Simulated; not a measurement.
# V_Br-H2 (−1) in a 54-atom cell of KBr (Fm-3m), part 2 of 2

One charge state (−1) of a complex in KBr (Fm-3m), run in a cell of 54 host atoms with 1 Br taken out and 2 H put in.

Plane-wave PAW DFT, PBEsol and r2SCAN; relaxation and single points of a defect supercell at fixed charge in a uniform background.

So far. Step 2 (Geometry, PBEsol): After 60 cycles the residual stands at 0.013, against 0.077 at cycle 31 and a least value of 0.0022. The cap of 60 cycles in the input ended the loop. Step 3 (Relaxing the atoms): Neighbours of the added atoms: H54: K28 2.50, K46 2.50, K44 2.65 Å; H55: K50 2.50, K32 2.50, K34 2.65 Å.

## (4) Single point

Level of this step: plane-wave PAW DFT, PBEsol; single point of a charged defect supercell on the structure relaxed with PBEsol; PAW set soft_1.

Defect states can disperse in a cell of this size, so the energy is taken again at a 2×2×2 shifted mesh, on the relaxed structure. This run also reports how far each state near the gap is spread.

The sampling is now a 2×2×2 shifted mesh.

Contents of qm1.point/input.yaml:

```yaml
crystal:
  checkpoint: "../qm1.relax_smeared.run"
  host: checkpoint
total_charge: -1
basis:
  ecutwfc: 420
  xc_grid: 2
hamiltonian:
  xc: pbesol
  pseudopotentials: { kind: paw, paw: { folder: soft_1 }, xc_functional: pbe }
kpoints:
  mp_grid: { grid: [2, 2, 2], shift: [0.5, 0.5, 0.5] }
scf:
  occupations: { method: fermi_dirac, width: 0.01 }
  max_iter: 60
output:
  forces: true
  eigenvalues: true
  charged_corrections:
    epsilon: 2.62
    static_epsilon: 5.31
    defect_position: [0.5, 0.5, 0.5]
  eigenstates: { localisation: true }
  populations: true
  band_densities: [{ bands: [v1, v1] }, { bands: [c1, c1] }]
  write_density: true
  write_potential: true
  volumetric_format: npy
checkpoint:
  read: "../qm1.relax_smeared.run"
  write: "../qm1.point.run"
  compress: false
  write_wavefunctions: false
  write_every: 100000
```

Command:

```
dft run input.yaml --threads 4 --pin off --max-ram 15073MiB --backend cpu --events-out ev --progress --plain --runs-dir out
```

Numbers of over 12 decimals in the logs are rounded to 6 here.

The log of the run:

```text
[...]
crystal.checkpoint: the structure is that of <dir>, a `relax` run, at its step 10: its result, under pbesol at a charge of -1 e; 55 atoms read, 0 with a starting moment; crystal.structure_sha256 for this input is
[...]
Crystal: 55 atoms, lattice volume = 1896.768 Å³
Basis set: ecut = 420 eV, 37117 PW (Γ), exchange–correlation on 192×192×192 points (8 copies of the dense FFT grid, shifted against one another)
Bands: 269, of which v1, the nominal top of the filled ones, is band 214 counted from 1 (213 counted from 0)
Symmetry: 1 space group operations
[...]
k-points: 4 of 8 (time reversal used)
[...]
Stability of the state it starts from, as read at its close in the unpolarized treatment: not read negative (Ritz values of 1 − χ₀K, real part plus size of imaginary part, from 0.98 to 1.8, by its mixing steps under no symmetry)
[...]
iter 1 solved again at ethr=5.81e-8 eV; its pass at ethr=3.10e-3 eV (dr2=2.49e-4 eV) is discarded
[...]
SCF iter   4: F=-112197.903833 eV  HF=-112197.903833 eV  |F-HF|=1.29e-7  |Δ(HF+E_count)|=   5.08e-6  Δρ=1.61e-6  dr2=7.63e-8  ethr=2.34e-11  ⟨swp⟩=26.2  Hψ=9947  notcnv=0
SCF 1 converged in 4 iterations: F = -112197.903833 eV  dr2 = 7.63e-8
[...]
SCF converged after 4 iterations
Free energy (F): -112197.903833 eV
[...]
Internal energy: -112197.903833 eV  (E = F + TS)
E sigma→0 (E₀):  -112197.903833 eV
Fermi energy:    4.555164 eV
[...]
--- Forces (eV/Å), atoms counted from 1 ---
  atom   1  K      0.00041530    -0.00015497    -0.00005851
  atom   2  Br     0.00152475    -0.00094254    -0.00169561
  [... 7 atoms left out ...]
  atom  10  Br     0.00019079    -0.00047862    -0.00059870
  [... 17 atoms left out ...]
  atom  28  K      0.00110306     0.00422253     0.00069894
  [... 3 atoms left out ...]
  atom  32  K      0.00027558     0.00040344     0.00355601
  [... 1 atom left out ...]
  atom  34  K      0.00334054    -0.00012332     0.00048302
  [... 9 atoms left out ...]
  atom  44  K     -0.00350343    -0.00190340    -0.00146663
  atom  45  Br     0.00037713     0.00037769     0.00020815
  atom  46  K     -0.00058122    -0.00104505    -0.00398531
  [... 3 atoms left out ...]
  atom  50  K     -0.00125502    -0.00365482    -0.00221827
  [... 3 atoms left out ...]
  atom  54  H      0.00236972    -0.00490653     0.00497752
  atom  55  H     -0.00189018     0.00305320    -0.00423781
  max |Σ_I F_I| component: 7.64e-7 eV/Å
--- Charged-cell corrections in eV (Makov–Payne, q = -1.000 e, ε = 2.620 of the electrons, 5.310 with the ions) ---
[...]
E_corr1          = +0.641193  (monopole, q²α_M/2εL)
  F Makov-Payne    = n/a  (the rows are of the electrons' constant alone; dft place-levels tells what screens the charge)
[...]
--- Band table (eV) ---
[...]
[... further k-points left out ...]
--- Löwdin populations: 55 sites ---
  site symbol       q [e]
     0      K      8.2925
     1     Br      7.6661
  [... 7 atoms left out ...]
     9     Br      7.6661
  [... 17 atoms left out ...]
    27      K      8.3122
  [... 3 atoms left out ...]
    31      K      8.3121
  [... 1 atom left out ...]
    33      K      8.3098
  [... 9 atoms left out ...]
    43      K      8.3098
    44     Br      7.6661
    45      K      8.3121
  [... 3 atoms left out ...]
    49      K      8.3122
  [... 3 atoms left out ...]
    53      H      1.6110
    54      H      1.6110
  spilling = 0.003680 (of n_electrons = 428.000000)
--- Band densities, each state counted as filled ---
  window                                       electrons  max residual (eV)  cut levels
  bands: [v1, v1]                               2.000000             2.3e-9           0
  bands: [c1, c1]                               2.000000             2.2e-4           0
```

Elapsed: 2.6 min, on 4 threads of Arm Neoverse V1, shared host; peak memory 8.2 GiB.

Under PBEsol at a 2×2×2 shifted mesh the largest force component on this structure is 0.00 eV/Å.

From eigenstates.tsv, first k-point; energies on the run's zero. The participation number counts the atoms that a state is spread over, of 55; bands count from 0.

| spin | band | energy (eV) | occupation | participation | largest share on | share |
| --- | --- | --- | --- | --- | --- | --- |
| both | 208 | 0.904 | 2.00 | 15.6 | Br37 | 0.15 |
| both | 209 | 0.921 | 2.00 | 17.6 | Br24 | 0.10 |
| both | 210 | 1.007 | 2.00 | 12.7 | Br37 | 0.15 |
| both | 211 | 1.007 | 2.00 | 11.0 | Br24 | 0.18 |
| both | 212 | 2.596 | 2.00 | 3.2 | H55 | 0.40 |
| both | 213 | 3.503 | 2.00 | 3.0 | H54 | 0.41 |
| both | 214 | 5.602 | 0.00 | 52.7 | K11 | 0.03 |
| both | 215 | 6.590 | 0.00 | 53.0 | Br45 | 0.03 |
| both | 216 | 6.898 | 0.00 | 37.5 | K34 | 0.05 |
| both | 217 | 6.974 | 0.00 | 52.4 | K1 | 0.03 |
| both | 218 | 7.002 | 0.00 | 49.0 | K11 | 0.03 |

Under PBEsol at the first k-point of a 2×2×2 shifted mesh, the highest filled state is spread over 3 of 55 atoms, and the lowest empty one, 2.10 eV above it, is spread over 53 of 55 atoms.

Löwdin populations of the atoms near the centre, and their excess over far atoms of the same element, which can also hold differences between inequivalent host sites (the log counts sites from 0):

| atom | distance from the centre (Å) | electrons | excess |
| --- | --- | --- | --- |
| H55 | 1.42 | 1.611 | - |
| H54 | 1.42 | 1.611 | - |
| K34 | 2.24 | 8.310 | 0.024 |
| K44 | 2.25 | 8.310 | 0.024 |
| K32 | 3.33 | 8.312 | 0.026 |
| K28 | 3.33 | 8.312 | 0.026 |
| K46 | 3.38 | 8.312 | 0.026 |
| K50 | 3.38 | 8.312 | 0.026 |

Smooth density of the highest filled band in the bc plane at fractional x = 0.500, through the centre, with atoms of Br and H within 0.45 Å of it.

Values in Å⁻³, 13 rows by 16 columns, each cell a mean:
```
0.00 0.00 0.00 0.00 0.00 0.00 0.00 0.00 0.00 0.00 0.00 0.00 0.00 0.00 0.00 0.00
0.00 0.01 0.00 0.00 0.00 0.00 0.00 0.00 0.00 0.00 0.00 0.00 0.00 0.00 0.00 0.00
0.00 0.00 0.00 0.01 0.00 0.00 0.00 0.00 0.00 0.00 0.00 0.00 0.00 0.00 0.00 0.00
0.00 0.00 0.00 0.00 0.01 0.02 0.01 0.00 0.00 0.00 0.00 0.00 0.00 0.00 0.00 0.00
0.00 0.00 0.00 0.00 0.01 0.11 0.22 0.04 0.00 0.00 0.00 0.00 0.00 0.00 0.00 0.00
0.00 0.00 0.00 0.00 0.00 0.05 0.29 0.09 0.00 0.00 0.00 0.00 0.00 0.00 0.00 0.00
0.00 0.00 0.00 0.00 0.00 0.00 0.01 0.01 0.01 0.03 0.01 0.00 0.00 0.00 0.00 0.00
0.00 0.00 0.00 0.00 0.00 0.00 0.00 0.00 0.05 0.35 0.14 0.01 0.00 0.00 0.00 0.00
0.00 0.00 0.00 0.00 0.00 0.00 0.00 0.00 0.01 0.09 0.11 0.02 0.00 0.00 0.00 0.00
0.00 0.00 0.00 0.00 0.00 0.00 0.00 0.00 0.00 0.00 0.01 0.01 0.00 0.00 0.00 0.00
0.00 0.00 0.00 0.00 0.00 0.00 0.00 0.00 0.00 0.00 0.00 0.00 0.01 0.01 0.00 0.00
0.00 0.00 0.00 0.00 0.00 0.00 0.00 0.00 0.00 0.00 0.00 0.00 0.00 0.00 0.01 0.00
0.00 0.00 0.00 0.00 0.00 0.00 0.00 0.00 0.00 0.00 0.00 0.00 0.00 0.00 0.00 0.00
```
Columns run along b (13.9 Å), rows up along c (13.9 Å). Atoms in or near the plane, at fractional coordinates: Br at (0.17, 0.17), Br at (0.17, 0.50), Br at (0.15, 0.85), Br at (0.50, 0.17), Br at (0.50, 0.83), Br at (0.85, 0.15), Br at (0.83, 0.50), Br at (0.83, 0.83), H at (0.40, 0.60), H at (0.60, 0.40).

Smooth density of the lowest empty band in the bc plane at fractional x = 0.500, through the centre, with atoms of Br and H within 0.45 Å of it.

Ten steps, logarithmic in the rise over the least value, from '0' (0.04 × 1e-3 Å⁻³) to '9' (9.52 × 1e-3 Å⁻³), each cell a mean:
```
100013455555555443444555555554445554432
202454334555554323322455555432222344443
313677642455554246776324555423676523454
542465454134554336657742455533776663345
554335555212344322446752355543467775245
555543222100122332124442345555334664235
566555431000000122332333445555554333345
555555543100234321233444555555555555555
554444443210357864212344555544444555555
543233233321247997521234454432232345555
531467641232124677542112344432566522455
542377444123321234443321123321455774245
554247766413333211234554312232145686224
555432455423444431124688742123223565224
555554332334455443212579974112333333344
555555555455555544321235664201344455555
555444555555555444333211221000234555555
543223234555554332222222110000012345555
543367753355554235643123333210244324555
553267667334554336745532444431355554345
554336777623555424777752345543245467424
445432456423555543256652345555434677511
234454433334555555432223455565553223200
223345555555555555554444555555555432111
```
Columns run along b (13.9 Å), rows up along c (13.9 Å). Atoms in or near the plane, at fractional coordinates: Br at (0.17, 0.17), Br at (0.17, 0.50), Br at (0.15, 0.85), Br at (0.50, 0.17), Br at (0.50, 0.83), Br at (0.85, 0.15), Br at (0.83, 0.50), Br at (0.83, 0.83), H at (0.40, 0.60), H at (0.60, 0.40).

Electrostatic potential energy in the bc plane at fractional x = 0.500, through the centre, with atoms of Br and H within 0.45 Å of it. With pseudopotentials it is smooth inside the atoms' cores, unlike the true potential.

Values in eV, 13 rows by 16 columns, each cell a mean:
```
  7   3   4   7   6   7   6   5   6   6   7   7   5   6   7   7
  6 -20 -45  -7   7   7   2 -34 -22   5   7   6 -21 -31   1   7
  7   2 -27 -17   6   7   6 -17 -42  -3   7   7  -5 -42 -18   6
  6   6   6   6   8   8   7   7   4   5   7   6   7   5   4   7
  7   7   7   7   8   7   0   7   5   5   7   7   7   7   6   7
  7  -3 -18   2   7   7  -4   7   6   3   5   6  -9 -12   5   6
  7  -2 -47 -34   5   6   6   8   8   7   6   6 -15 -53 -18   6
  7   7   1  -6   5   6   4   5   8  -7   4   7   6  -4  -3   6
  7   7   7   7   7   7   6   6   7   6   7   8   7   7   7   7
  7   3  -1   6   6   7   5  -1   5   7   7   8   5   5   6   6
  7  -6 -50 -24   6   7   3 -40 -39   2   7   7  -9 -43 -11   7
  7   6 -12 -22   4   7   7  -4 -27  -3   7   7   4 -27 -28   5
  7   7   7   6   7   7   7   7   6   6   7   6   7   6   5   7
```
Columns run along b (13.9 Å; values clipped at the 3rd and 97th percentile), rows up along c (13.9 Å). Atoms in or near the plane, at fractional coordinates: Br at (0.17, 0.17), Br at (0.17, 0.50), Br at (0.15, 0.85), Br at (0.50, 0.17), Br at (0.50, 0.83), Br at (0.85, 0.15), Br at (0.83, 0.50), Br at (0.83, 0.83), H at (0.40, 0.60), H at (0.60, 0.40).

## (5) Single point on the relaxed structure, r2SCAN

r2SCAN on the same structure is run to see how far the result rests on the functional, though not on the errors that semilocal functionals share; the sampling changes too, to one point at (¼, ¼, ¼), so differences hold both changes. This run also reports how far each state near the gap is spread.

The sampling is now one point at (¼, ¼, ¼).

Contents of qm1.r2scan/input.yaml:

```yaml
crystal:
  checkpoint: "../qm1.relax_smeared.run"
  host: checkpoint
total_charge: -1
basis:
  ecutwfc: 500
  xc_grid: 2
hamiltonian:
  xc: r2scan
  pseudopotentials: { kind: paw, paw: { folder: soft_1 } }
kpoints:
  mp_grid: { grid: [1, 1, 1], shift: [0.25, 0.25, 0.25] }
scf:
  occupations: { method: fermi_dirac, width: 0.01 }
  max_iter: 60
output:
  forces: true
  eigenvalues: true
  charged_corrections:
    epsilon: 2.62
    static_epsilon: 5.31
    defect_position: [0.5, 0.5, 0.5]
  eigenstates: { localisation: true }
  populations: true
  band_densities: [{ bands: [v1, v1] }, { bands: [c1, c1] }]
  write_density: true
  write_potential: true
  volumetric_format: npy
  elf: true
checkpoint:
  write: "../qm1.r2scan.run"
  compress: false
  write_wavefunctions: false
  write_every: 100000
```

The log of the run:

```text
[...]
Crystal: 55 atoms, lattice volume = 1896.768 Å³
Basis set: ecut = 500 eV, 48119 PW (Γ), exchange–correlation on 216×216×216 points (8 copies of the dense FFT grid, shifted against one another)
Bands: 269, of which v1, the nominal top of the filled ones, is band 214 counted from 1 (213 counted from 0)
Symmetry: 1 space group operations
[...]
k-points: 1
[...]
SCF iter   1: F=—  HF=-114411.258936 eV  |F-HF|=—  |Δ(HF+E_count)|=         —  Δρ=3.50e-2  dr2=4.69e1  dr2_τ=9.78e-1  ethr=3.10e-3  ⟨swp⟩=8.0  Hψ=1220  notcnv=0  defer=27
[...]
SCF iter   9: F=-114391.461795 eV  HF=-114391.461795 eV  |F-HF|=1.27e-9  |Δ(HF+E_count)|=   1.90e-7  Δρ=9.60e-7  dr2=2.50e-8  dr2_τ=2.12e-9  ethr=2.34e-11  ⟨swp⟩=26.0  Hψ=2719  notcnv=0
SCF 1 converged in 9 iterations: F = -114391.461795 eV  dr2 = 2.50e-8
[...]
SCF converged after 9 iterations
[...]
atom  55  H     -0.00207811     0.00193207    -0.00301474
  max |Σ_I F_I| component: 2.29e-3 eV/Å
[...]
E_corr1          = +0.641193  (monopole, q²α_M/2εL)
[...]
--- Band table (eV) ---
[...]
--- Löwdin populations: 55 sites ---
  site symbol       q [e]
     0      K      8.2758
     1     Br      7.6894
  [... 7 atoms left out ...]
     9     Br      7.6890
  [... 17 atoms left out ...]
    27      K      8.2908
  [... 3 atoms left out ...]
    31      K      8.2908
  [... 1 atom left out ...]
    33      K      8.2868
  [... 9 atoms left out ...]
    43      K      8.2868
    44     Br      7.6890
    45      K      8.2908
  [... 3 atoms left out ...]
    49      K      8.2909
  [... 3 atoms left out ...]
    53      H      1.6552
    54      H      1.6552
  spilling = 0.003155 (of n_electrons = 428.000000)
--- Band densities, each state counted as filled ---
  window                                       electrons  max residual (eV)  cut levels
  bands: [v1, v1]                               2.000000             1.1e-9           0
  bands: [c1, c1]                               2.000000             4.0e-4           0
[key lines of the parts left out:]
Free energy (F): -114391.461795 eV
Fermi energy:    4.716663 eV
```

Elapsed: 77 s, on 4 threads; peak memory 4.1 GiB; 5 min of CPU time.

Under r2SCAN at one point at (¼, ¼, ¼) the largest force component on this structure is 0.04 eV/Å.

Under r2SCAN at one point at (¼, ¼, ¼), the highest filled state is spread over 3 of 55 atoms, and the lowest empty one, 2.72 eV above it, is spread over 53 of 55 atoms.

Smooth density of the highest filled band in the bc plane at fractional x = 0.500, through the centre, with atoms of Br and H within 0.45 Å of it.

Ten steps, logarithmic in the rise over the least value, from '0' (-0.01 × 1e-1 Å⁻³) to '9' (6.45 × 1e-1 Å⁻³), each cell a mean:
```
000000000000000000000000000000000000000
001111000000000000000000000000000000000
001121000000000000000000000000000000000
000000011000000000000000000000000000000
000000122100000000000000000000000000000
000000011000011000000000000000000000000
000000000001222211000000000000000000000
000000000012455542100000000000000000000
000000000013468875321000000000000000000
000000000012357997531000000000000000000
000000000001235676521000000000000000000
000000000000012333210111110000000000000
000000000000000110012454431100000000000
000000000000000000024678753210000000000
000000000000000000013579975321000000000
000000000000000000012356765421000000000
000000000000000000000123443321000000000
000000000000000000000001111100000000000
000000000000000000000000000000111100000
000000000000000000000000000000122100000
000000000000000000000000000000010011100
000000000000000000000000000000000022110
000000000000000000000000000000000011100
000000000000000000000000000000000000000
```
Columns run along b (13.9 Å), rows up along c (13.9 Å). Atoms in or near the plane, at fractional coordinates: Br at (0.17, 0.17), Br at (0.17, 0.50), Br at (0.15, 0.85), Br at (0.50, 0.17), Br at (0.50, 0.83), Br at (0.85, 0.15), Br at (0.83, 0.50), Br at (0.83, 0.83), H at (0.40, 0.60), H at (0.60, 0.40).

From the caveats of place-levels on the PBEsol run of this state at a 2×2×2 shifted mesh, each cut to its opening words:

- charge −1: its alignment with the host at atomic sites is doubtful: the cell is too small to show whether the defect's potential has decayed: take a larger one

## (6) Outcome

```yaml
charge: −1
total_moment: none, the run has no spin polarisation
energy_gained_in_the_first_finished_relaxation_of_this_state_as_set_up: 4.33 eV, from the start as set up
largest_displacement_from_the_places_given_at_the_start_pbesol: 1.12 Å
atoms_nearest_to_the_centre_pbesol: H 1.42, H 1.42, K 2.24, K 2.25, K 3.33, K 3.33, K 3.38, K 3.38 Å
correction_by_place_levels_image_charge_and_alignment_pbesol: 0.41 eV
highest_filled_state_at_the_first_k_point_pbesol_2x2x2_shifted_mesh: spread over 3 of 55 atoms
lowest_empty_state_at_the_first_k_point_pbesol_2x2x2_shifted_mesh: 2.10 eV above it, spread over 53 of 55 atoms
highest_filled_state_at_the_first_k_point_r2scan_one_point_at: spread over 3 of 55 atoms
lowest_empty_state_at_the_first_k_point_r2scan_one_point_at: 2.72 eV above it, spread over 53 of 55 atoms
```

At charge −1 the cell relaxes by 4.33 eV from its start (a figure that depends in part on that start) in its first finished relaxation; after the last one (PBEsol) atoms stand up to 1.12 Å from the places given at the start; at the first k-point (PBEsol, 2×2×2 shifted mesh) the highest filled state is spread over 3 of 55 atoms and the lowest empty one lies 2.10 eV above it. place-levels (PBEsol) holds charge −1 at 0 μB (lowest) and 2 μB (1.39 eV over the lowest), and puts (0/−1) at 4.01 eV above the valence top, with a gap of 4.34 eV. The energy fell by 4.329 eV from the randomly displaced start; against the sites as typed, H54 ends farthest off, by 1.12 Å, once the mean shift is taken out. Against a neutral run at the same places, place-levels reads the difference in charge as narrow (1.63 Å where it is widest against the cell, wide from 1.96 Å); the carrier so read can be that of either run. Fixed occupations did not converge here, and a width of 0.01 eV did. What this leaves open (PBEsol results): PBEsol makes the gap too small and tends to spread out bound carriers.

[Logs are printed without paths, hosts, clocks, repeated set-up lines and the standing remarks that a program may print on its own settings, such as how far it seeks lower states.]

[Hosts, paths, dates, database ids (printed as entryN), source tags and the programs' standing remarks are cut or masked in the printed files.]

[A defect's name tells the site on which it was built; relaxed atoms can leave that site.]

[For some hosts the program warned that the k-mesh of the response run may be too coarse for force constants and the static dielectric constant; such warnings are not shown here.]
